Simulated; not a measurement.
# B_O in Al2O3 (R-3c), charge +1, part 2 of 2

One charge state (+1) of a substitutional impurity in Al2O3 (R-3c), run in a cell of 80 host atoms with 1 O taken out and 1 B put in.

Plane-wave PAW DFT, PBEsol; relaxation and single points of a defect supercell at fixed charge in a uniform background.

So far: The structure; Relaxing the atoms, PBEsol.

## (2) Relaxing the atoms, PBEsol (continued)

Level of this step: plane-wave PAW DFT, PBEsol; relaxation of all atoms of a defect supercell at fixed charge in a uniform background; PAW set soft_1.

The steps of the relaxation:

```
step  energy less that of the first step (eV)  largest force component (eV/Å)
   1                                   0.0000                          5.5484
   2                                  -2.9867                          2.4315
   3                                  -4.4543                          0.8467
   4                                  -4.7852                          0.5100
   5                                  -4.8885                          0.3447
   6                                  -5.0246                          0.5421
   7                                  -5.2569                          0.9228
   8                                  -5.6116                          0.9362
   9                                  -5.9003                          0.6427
  10                                  -6.0013                          0.6564
  11                                  -5.8829                          1.0074
  12                                  -6.0451                          0.1437
  13                                  -6.0487                          0.0559
  14                                  -6.0493                          0.0215
  15                                  -6.0495                          0.0075
```

Relaxation step 11 was tried and not accepted.

The atoms that moved most (Å, from the sites as typed, ahead of the random displacement, the mean shift of all atoms taken out):

```
atom      dx      dy      dz  length
 B49   0.249   0.576  -0.830   1.041
 O45  -0.251   0.079   0.291   0.392
 O47   0.173  -0.030   0.216   0.279
Al53  -0.180  -0.164  -0.044   0.247
 O50  -0.029   0.189   0.089   0.211
 O18  -0.098  -0.109  -0.130   0.196
Al41   0.063   0.151  -0.037   0.167
 O46   0.146   0.056   0.052   0.165
```

The largest force component ends at 0.0075 eV/Å, within the tolerance of 0.02 eV/Å. The energy fell by 6.05 eV, counted from the randomly displaced start.

Neighbours of B49 at the end:

```
atom  distance (Å)
 O45         1.607
 O47         1.691
Al41         2.026
 Al2         2.083
Al53         2.098
Al44         2.479
 O18         2.674
 O46         2.678
 O50         2.689
```

Among the atoms that came to bonding distance: O45–B49 1.61 Å (from 2.73).

## (3) Single point

The relaxed structure is kept and the sampling changed to a 2×2×2 shifted mesh. This run also reports how far each state near the gap is spread.

The sampling is now a 2×2×2 shifted mesh.

File qp1.point/input.yaml:

```yaml
crystal:
  checkpoint: "../qp1.relax.run"
  host: checkpoint
total_charge: 1
basis:
  ecutwfc: 420
  xc_grid: 2
hamiltonian:
  xc: pbesol
  pseudopotentials: { kind: paw, paw: { folder: soft_1 }, xc_functional: pbe }
kpoints:
  mp_grid: { grid: [2, 2, 2], shift: [0.5, 0.5, 0.5] }
scf:
  occupations: { method: fermi_dirac, width: 0.01 }
  max_iter: 60
output:
  forces: true
  eigenvalues: true
  charged_corrections:
    epsilon: [3.29, 3.29, 3.26]
    static_epsilon: [9.66, 9.66, 11.75]
    defect_position: [0.625, 0.277916, 0.472084]
  eigenstates: { localisation: true }
  populations: true
checkpoint:
  read: "../qp1.relax.run"
  write: "../qp1.point.run"
  compress: false
  write_wavefunctions: false
  write_every: 100000
```

Started as:

```console
$ dft run input.yaml --threads 4 --pin off --max-ram 7536MiB --backend cpu --events-out ev --progress --plain --runs-dir out
```

Numbers of over 12 decimals in the logs are rounded to 6 here.

The log of the run:

```text
[...]
crystal.checkpoint: the structure is that of <dir>, a `relax` run, at its step 15: its result, under pbesol at a charge of 1 e; 80 atoms read, 0 with a starting moment; crystal.structure_sha256 for this input is
[...]
Crystal: 80 atoms, lattice volume = 684.717 Å³
Basis set: ecut = 420 eV, 13355 PW (Γ), exchange–correlation on 144×144×144 points (8 copies of the dense FFT grid, shifted against one another)
Bands: 270, of which v1, the nominal top of the filled ones, is band 190 counted from 1 (189 counted from 0)
Symmetry: 1 space group operations
[...]
k-points: 4 of 8 (time reversal used)
[...]
iter 1 solved again at ethr=2.43e-7 eV; its pass at ethr=3.10e-3 eV (dr2=9.22e-4 eV) is discarded
[...]
SCF iter   6: F=-43425.694431 eV  HF=-43425.694431 eV  |F-HF|=2.93e-9  |Δ(HF+E_count)|=   3.81e-9  Δρ=1.38e-6  dr2=1.10e-8  ethr=2.63e-11  ⟨swp⟩=8.5  Hψ=4273  notcnv=0
SCF 1 converged in 6 iterations: F = -43425.694431 eV  dr2 = 1.10e-8
[...]
SCF converged after 6 iterations
Free energy (F): -43425.694431 eV
[...]
Internal energy: -43425.694431 eV  (E = F + TS)
E sigma→0 (E₀):  -43425.694431 eV
Fermi energy:    12.180775 eV
[...]
--- Forces (eV/Å), atoms counted from 1 ---
  atom   1  Al    -0.00018542    -0.00148128     0.00509331
  atom   2  Al     0.00733442    -0.00216645     0.02085659
  [... 13 atoms left out ...]
  atom  16  O      0.01222027    -0.00659463    -0.01226849
  [... 24 atoms left out ...]
  atom  41  Al    -0.01435812    -0.01801597    -0.01769494
  [... 3 atoms left out ...]
  atom  45  O     -0.00255772     0.00314271    -0.02587900
  [... 1 atom left out ...]
  atom  47  O      0.00018771    -0.01533303    -0.02814775
  [... 1 atom left out ...]
  atom  49  B      0.01162291     0.03437336     0.03262575
  [... 3 atoms left out ...]
  atom  53  Al    -0.00472787    -0.01486948     0.00946701
  atom  54  Al     0.00287780     0.00117005    -0.01058721
  [... 3 atoms left out ...]
  atom  58  O     -0.00411395     0.01049134     0.00026803
  [... 21 atoms left out ...]
  atom  80  O      0.01349299     0.00495154     0.01233547
  max |Σ_I F_I| component: 3.37e-5 eV/Å
[...]
F Makov-Payne    = n/a  (the rows are of the electrons' constant alone; dft place-levels tells what screens the charge)
[...]
--- Band table (eV) ---
[...]
[... further k-points left out ...]
--- Löwdin populations: 80 sites ---
  site symbol       q [e]
     0     Al      1.7191
     1     Al      1.7992
  [... 13 atoms left out ...]
    15      O      6.7674
  [... 24 atoms left out ...]
    40     Al      1.9046
  [... 3 atoms left out ...]
    44      O      6.5929
  [... 1 atom left out ...]
    46      O      6.6022
  [... 1 atom left out ...]
    48      B      3.4462
  [... 3 atoms left out ...]
    52     Al      1.7883
    53     Al      1.7176
  [... 3 atoms left out ...]
    57      O      6.7641
  [... 21 atoms left out ...]
    79      O      6.7610
  spilling = 0.007862 (of n_electrons = 380.000000)
```

The job ended after 59 s (4 threads of Arm Neoverse V1, shared host; peak memory 3.5 GiB).

Reading the cycles: dr2 is the Hartree energy of the density residual (eV), the measure of convergence; HF is the Harris–Foulkes estimate of the energy, which meets the free energy F at convergence.

Under PBEsol at a 2×2×2 shifted mesh the largest force component on this structure is 0.03 eV/Å.

From eigenstates.tsv, first k-point; energies on the run's zero. The participation number counts the atoms that a state is spread over, of 80; bands count from 0.

```
spin  band  energy (eV)  occupation  participation  largest share on  share
both   184        7.291        2.00           34.2               O38   0.06
both   185        7.301        2.00           36.3               O19   0.06
both   186        7.416        2.00           42.6               O29   0.04
both   187        7.443        2.00           41.2               O19   0.05
both   188        8.011        2.00            7.5               B49   0.33
both   189       10.870        2.00            4.7               B49   0.43
both   190       13.646        0.00           11.3               B49   0.24
both   191       13.805        0.00           47.8               B49   0.08
both   192       14.546        0.00           23.0               B49   0.13
both   193       15.506        0.00           64.5              Al54   0.05
both   194       16.125        0.00           33.3              Al61   0.12
```

Under PBEsol at the first k-point of a 2×2×2 shifted mesh, the highest filled state is spread over 5 of 80 atoms, and the lowest empty one, 2.78 eV above it, is spread over 11 of 80 atoms.

Löwdin populations of the atoms near the centre, and their excess over far atoms of the same element, which can also hold differences between inequivalent host sites (the log counts sites from 0):

```
atom  distance from the centre (Å)  electrons  excess
 B49                          1.04      3.446       -
 Al2                          1.94      1.799   0.065
Al41                          1.99      1.905   0.171
Al54                          2.04      1.718  -0.016
Al53                          2.06      1.788   0.054
 O45                          2.36      6.593  -0.176
 O80                          2.48      6.761  -0.008
 O47                          2.49      6.602  -0.167
```

From the caveats of place-levels on the PBEsol run of this state at a 2×2×2 shifted mesh, each cut to its opening words:

- charge +1: it parts from the run at its places by a charge that spreads by about 1.9 Å along one vector (1.4 Å or more is wide), by its potential at epsilon [3.29, 3.29, [...]
- charge +1: its alignment with the host at atomic sites is doubtful: the mean over the far sites moves by +0.0663 eV from their farther parts to their nearer, more than [...]
- charge +1: its displacements don't fall off away from the defect: farther atoms stand 0.048 Å off the host's places

## (4) Summary of results

| Item | Value |
| --- | --- |
| charge | +1 |
| total moment | none, the run has no spin polarisation |
| energy gained in the first finished relaxation of this state as set up | 6.05 eV, from the randomly displaced start |
| largest displacement from the ideal sites | 1.04 Å |
| neighbours of B49 | O 1.61, O 1.69, Al 2.03, Al 2.08, Al 2.10, Al 2.48 Å |
| move of B49 off its site | 1.04 Å |
| highest filled state at the first k-point | spread over 5 of 80 atoms |
| lowest empty state at the first k-point | 2.78 eV above it, spread over 11 of 80 atoms |

What this shows: At charge +1 the cell relaxes by 6.05 eV from its start (a figure that depends in part on that start) in its first finished relaxation; after the last one (PBEsol) atoms stand up to 1.04 Å from the ideal sites; at the first k-point the highest filled state is spread over 5 of 80 atoms and the lowest empty one lies 2.78 eV above it. place-levels (PBEsol) holds charge +1 at 0 μB (lowest) and 2 μB (0.74 eV over the lowest), and puts (+1/0) at 3.88 eV (no change of the lowest state) above the valence top, with a gap of 6.04 eV. The energy fell by 6.050 eV from the randomly displaced start; against the sites as typed, B49 ends farthest off, by 1.04 Å, once the mean shift is taken out. B49 ends 1.04 Å from where it was put, so the defect's name tells the start alone. Against a neutral run at the same places, place-levels reads the difference in charge as wide (1.88 Å where it is widest against the cell, wide from 1.36 Å); the carrier so read can be that of either run. Limits: PBEsol makes the gap too small and tends to spread out bound carriers.

[Logs are printed without paths, hosts, clocks, repeated set-up lines and the standing remarks that a program may print on its own settings, such as how far it seeks lower states.]

[Hosts, paths, dates, database ids (printed as entryN), source tags and the programs' standing remarks are cut or masked in the printed files.]

[A defect's name tells the site on which it was built; relaxed atoms can leave that site.]

[For some hosts the program warned that the k-mesh of the response run may be too coarse for force constants and the static dielectric constant; such warnings are not shown here.]
